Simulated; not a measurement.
# P_Zn in ZnP2O6 (C2/c), charge +1, part 3 of 3

One charge state (+1) of a antisite in ZnP2O6 (C2/c), run in a cell of 72 host atoms with 1 Zn taken out and 1 P put in.

Plane-wave PAW DFT, PBEsol; relaxation and single points of a defect supercell at fixed charge in a uniform background.

So far. Step 3 (Single point on the relaxed structure): Under PBEsol at the first k-point of a 2×2×2 shifted mesh, the highest filled state is spread over 7 of 72 atoms, and the lowest empty one, 4.19 eV above it, is spread over 60 of 72 atoms.

**4. One more run at this charge**

Level of this step: plane-wave PAW DFT, PBEsol; relaxation of a defect supercell at fixed charge, one choice changed.

The first relaxation is repeated from undisplaced atoms, with a change in its input.

Contents of qp1.try0/input.yaml:

```yaml
crystal:
  lattice:
    - [-1.57311879, 8.88955154, 4.73855647]
    - [8.20324943, 0.0, 4.7203215]
    - [9.77636822, 8.88955154, -0.01823498]
  atoms:
    - { symbol: Zn, position: [0.18413438, 0.06586562, 0.43413438] }
    - { symbol: Zn, position: [0.18413438, 0.06586562, 0.93413438] }
    - { symbol: Zn, position: [0.68413438, 0.56586562, 0.43413438] }
[... 2 atom lines left out ...]
    - { symbol: Zn, position: [0.31586562, 0.43413438, 0.56586562] }
    - { symbol: Zn, position: [0.81586562, 0.93413438, 0.06586562] }
[... 4 atom lines left out ...]
    - { symbol: P, position: [0.71996012, 0.52428816, 0.6899619] }
[... 6 atom lines left out ...]
    - { symbol: P, position: [0.78003988, 0.97571184, 0.3100381] }
[... 4 atom lines left out ...]
    - { symbol: P, position: [0.5600381, 0.18421018, 0.53003988] }
[... 3 atom lines left out ...]
    - { symbol: O, position: [0.64922367, 0.5433204, 0.60707653] }
[... 2 atom lines left out ...]
    - { symbol: O, position: [0.85707653, 0.45037941, 0.39922367] }
[... 11 atom lines left out ...]
    - { symbol: O, position: [0.69737734, 0.64712822, 0.22947684] }
[... 1 atom line left out ...]
    - { symbol: O, position: [0.47947684, 0.6760176, 0.44737734] }
[... 22 atom lines left out ...]
    - { symbol: O, position: [0.52052316, 0.3239824, 0.55262266] }
[... 2 atom lines left out ...]
    - { symbol: O, position: [0.80262266, 0.85287178, 0.27052316] }
    - { symbol: O, position: [0.80262266, 0.85287178, 0.77052316] }
  supercell: [1, 1, 1]
  defects: [{ substitution: { at: 2, symbol: P } }]
total_charge: 1
basis:
  ecutwfc: 420
  xc_grid: 2
hamiltonian:
  xc: pbesol
kpoints:
  mp_grid: { grid: [1, 1, 1], shift: [0.25, 0.25, 0.25] }
scf:
  occupations: { method: fermi_dirac, width: 0.01 }
  max_iter: 80
output:
  forces: true
  charged_corrections:
    epsilon: [2.92, 3.0, 2.95]
    static_epsilon: [[6.07, 0.0, -0.33], [0.0, 7.97, 0.0], [-0.33, 0.0, 7.91]]
    defect_position: [0.684134, 0.565866, 0.434134]
relax:
  f_tol: 0.02
  max_steps: 40
  escape_saddle: false
```

On the command line:

```sh
dft run input.yaml --threads 4 --pin off --max-ram 7536MiB --backend cpu --events-out ev --progress --plain --runs-dir out
```

Numbers of over 12 decimals in the logs are rounded to 6 here.

What it wrote:

```text
[...]
Crystal: 72 atoms, lattice volume = 823.122 Å³
Basis set: ecut = 420 eV, 16069 PW (Γ), exchange–correlation on 144×128×180 points (8 copies of the dense FFT grid, shifted against one another)
Bands: 300, of which v1, the nominal top of the filled ones, is band 228 counted from 1 (227 counted from 0)
Symmetry: 1 space group operations
k-points: 1
[...]
SCF iter   1: F=—  HF=-62498.401733 eV  |F-HF|=—  |Δ(HF+E_count)|=         —  Δρ=1.06e-2  dr2=9.75e-1  ethr=1.77e-3  ⟨swp⟩=8.0  Hψ=1510  notcnv=0  defer=34
[...]
SCF iter   8: F=-62498.115042 eV  HF=-62498.115042 eV  |F-HF|=3.77e-7  |Δ(HF+E_count)|=   8.69e-6  Δρ=1.61e-5  dr2=2.60e-6  ethr=2.19e-9  ⟨swp⟩=5.0  Hψ=932  notcnv=0
SCF 1 converged in 8 iterations: F = -62498.115042 eV  dr2 = 2.60e-6
[...]
relax step   1: F+E_penalty+E_count = -62498.11504198 eV  Δ(F+E_penalty+E_count) = +0.000e0 eV  max|allowed force component| = 2.381e0 eV/Å  Δτ_max = 0.0000 Å  (8 SCF iters, dr2 threshold 1.00e-5 eV, accepted)
[...]
relax step   2: F+E_penalty+E_count = -62498.28014273 eV  Δ(F+E_penalty+E_count) = -1.651e-1 eV  max|allowed force component| = 1.510e0 eV/Å  Δτ_max = 0.0238 Å  (5 SCF iters, dr2 threshold 1.00e-4 eV, accepted)
[...]
relax step   5: F+E_penalty+E_count = -62498.45876076 eV  Δ(F+E_penalty+E_count) = -3.318e-2 eV  max|allowed force component| = 3.446e-1 eV/Å  Δτ_max = 0.0706 Å  (7 SCF iters, dr2 threshold 2.81e-6 eV, accepted)
[...]
relax step  10: F+E_penalty+E_count = -62498.58308003 eV  Δ(F+E_penalty+E_count) = -2.977e-2 eV  max|allowed force component| = 4.230e-1 eV/Å  Δτ_max = 0.1000 Å  (7 SCF iters, dr2 threshold 2.00e-5 eV, accepted)
[...]
relax step  15: F+E_penalty+E_count = -62498.65533122 eV  Δ(F+E_penalty+E_count) = -1.394e-2 eV  max|allowed force component| = 1.715e-1 eV/Å  Δτ_max = 0.1000 Å  (7 SCF iters, dr2 threshold 1.80e-5 eV, accepted)
[...]
relax step  20: F+E_penalty+E_count = -62498.66816139 eV  Δ(F+E_penalty+E_count) = +8.318e-3 eV  max|allowed force component| = 9.715e-2 eV/Å  Δτ_max = 0.0375 Å  (9 SCF iters, rejected (line search))
[...]
relax step  23: F+E_penalty+E_count = -62498.67822456 eV  Δ(F+E_penalty+E_count) = -4.218e-4 eV  max|allowed force component| = 1.631e-2 eV/Å  Δτ_max = 0.0059 Å  (7 SCF iters, accepted)
NSCF: frozen V_eff on 1 k-points
[...]
SCF converged after 7 iterations
Free energy (F): -62498.678225 eV
[...]
Internal energy: -62498.678225 eV  (E = F + TS)
E sigma→0 (E₀):  -62498.678225 eV
Fermi energy:    7.494123 eV
[...]
--- Forces (eV/Å), atoms counted from 1 ---
  atom   1  Zn    -0.00265531    -0.00036033     0.00257784
  atom   2  Zn    -0.00095197     0.00004539    -0.00207324
  atom   3  P      0.00045432    -0.00347230    -0.00965591
  [... 2 atoms left out ...]
  atom   6  Zn     0.00027975     0.00477304     0.00204439
  [... 12 atoms left out ...]
  atom  19  P      0.00780420    -0.00519429     0.01487028
  [... 4 atoms left out ...]
  atom  24  P     -0.00218049     0.00606041    -0.00713023
  [... 3 atoms left out ...]
  atom  28  O      0.00528497     0.01216478    -0.00094055
  [... 2 atoms left out ...]
  atom  31  O     -0.00549196     0.00565702     0.00360969
  [... 11 atoms left out ...]
  atom  43  O     -0.00877811     0.00395068    -0.00904553
  [... 1 atom left out ...]
  atom  45  O      0.00182250     0.00178223     0.00275580
  [... 22 atoms left out ...]
  atom  68  O     -0.00337959     0.00226100    -0.00288383
  [... 2 atoms left out ...]
  atom  71  O      0.00370195     0.00318838     0.01057947
  [... 1 atom left out ...]
  max |Σ_I F_I| component: 5.94e-5 eV/Å
[...]
--- Band table (eV) ---
[...]
--- Relaxed structure (23 steps of the walk, 17 accepted, 0 SCFs on fresh bases) ---
  F+E_penalty+E_count = -62498.67822456 eV   max|allowed force component| = 1.631e-2 eV/Å
  atoms:
    - { symbol: Zn, position: [0.184059, 0.067905, 0.433283] }
    - { symbol: Zn, position: [0.183002, 0.072163, 0.932666] }
    - { symbol: P, position: [0.687419, 0.523840, 0.459121] }
[...]
- { symbol: Zn, position: [0.301887, 0.446261, 0.566747] }
[...]
- { symbol: P, position: [0.784037, 0.996984, 0.295599] }
[...]
- { symbol: P, position: [0.571821, 0.175708, 0.530698] }
[...]
- { symbol: O, position: [0.650291, 0.470250, 0.624405] }
    [... 2 atoms left out ...]
    - { symbol: O, position: [0.845346, 0.437786, 0.422393] }
    [... 11 atoms left out ...]
    - { symbol: O, position: [0.695637, 0.641958, 0.229342] }
    [... 1 atom left out ...]
    - { symbol: O, position: [0.469405, 0.678083, 0.447109] }
    [... 22 atoms left out ...]
    - { symbol: O, position: [0.546570, 0.316107, 0.559502] }
    [... 2 atoms left out ...]
    - { symbol: O, position: [0.819882, 0.878345, 0.253429] }
    [... 1 atom left out ...]
```

Elapsed: 4.5 min, on 4 threads of Arm Neoverse V1, shared host; peak memory 1.6 GiB.

The change under test: symmetric start. Keys that steer the run, such as step limits, occupations and the start, can differ too, as the input shows.

The steps of the relaxation (22 of 23):

```
step  energy less that of the first step (eV)  largest force component (eV/Å)
   1                                   0.0000                          2.3809
   2                                  -0.1651                          1.5099
   3                                  -0.2985                          0.1727
   4                                  -0.3105                          0.2119
   5                                  -0.3437                          0.3446
   6                                  -0.3735                          0.3908
   7                                  -0.4022                          0.3105
   8                                  -0.3346                          0.7195
   9                                  -0.4383                          0.2097
  10                                  -0.4680                          0.4230
  11                                  -0.4863                          0.3701
  13                                  -0.4748                          0.5398
  14                                  -0.5263                          0.1892
  15                                  -0.5403                          0.1715
  16                                  -0.4440                          0.7850
  17                                  -0.5484                          0.1431
  18                                  -0.5298                          0.6666
  19                                  -0.5614                          0.0444
  20                                  -0.5531                          0.0971
  21                                  -0.5628                          0.0307
  22                                  -0.5617                          0.0732
  23                                  -0.5632                          0.0163
```

Relaxation steps 8, 13, 16, 18, 20, 22 were tried and not accepted.

The atoms that moved most (Å):

```
atom      dx      dy      dz  length
 O28  -0.432   0.164  -0.340   0.573
 O44  -0.185  -0.307  -0.104   0.374
  P3  -0.106   0.251  -0.183   0.328
 O68  -0.038   0.293   0.086   0.308
 O31   0.142   0.102  -0.115   0.209
 O71   0.015   0.001   0.202   0.203
 O35   0.083  -0.117   0.131   0.195
 P12  -0.157   0.031  -0.101   0.190
```

With the change (symmetric start) the relaxation ends 0.000 eV above the first, level with it.

**5. Results**

```
charge                                                                 : +1
total moment                                                           : none, the run has no spin polarisation
energy gained in the first finished relaxation of this state as set up : 3.57 eV, from the randomly displaced start
largest displacement from the ideal sites                              : 0.58 Å
neighbours of P3                                                       : O 1.73, O 1.74, O 1.76, O 2.43, O 2.50, O 2.55 Å
move of P3 off its site                                                : 0.33 Å
highest filled state at the first k-point                              : spread over 7 of 72 atoms
lowest empty state at the first k-point                                : 4.19 eV above it, spread over 60 of 72 atoms
```

At charge +1 the cell relaxes by 3.57 eV from its start (a figure that depends in part on that start) in its first finished relaxation; after the last one (PBEsol) atoms stand up to 0.58 Å from the ideal sites; at the first k-point the highest filled state is spread over 7 of 72 atoms and the lowest empty one lies 4.19 eV above it. The energy fell by 3.573 eV from the randomly displaced start; against the sites as typed, O28 ends farthest off, by 0.58 Å, once the mean shift is taken out. With the change (symmetric start) the relaxation ends 0.000 eV above the first, level with it. Limits: PBEsol makes the gap too small and tends to spread out bound carriers.

[Logs are printed without paths, hosts, clocks, repeated set-up lines and the standing remarks that a program may print on its own settings, such as how far it seeks lower states.]

[Hosts, paths, dates, database ids (printed as entryN), source tags and the programs' standing remarks are cut or masked in the printed files.]

[A defect's name tells the site on which it was built; relaxed atoms can leave that site.]

[For some hosts the program warned that the k-mesh of the response run may be too coarse for force constants and the static dielectric constant; such warnings are not shown here.]
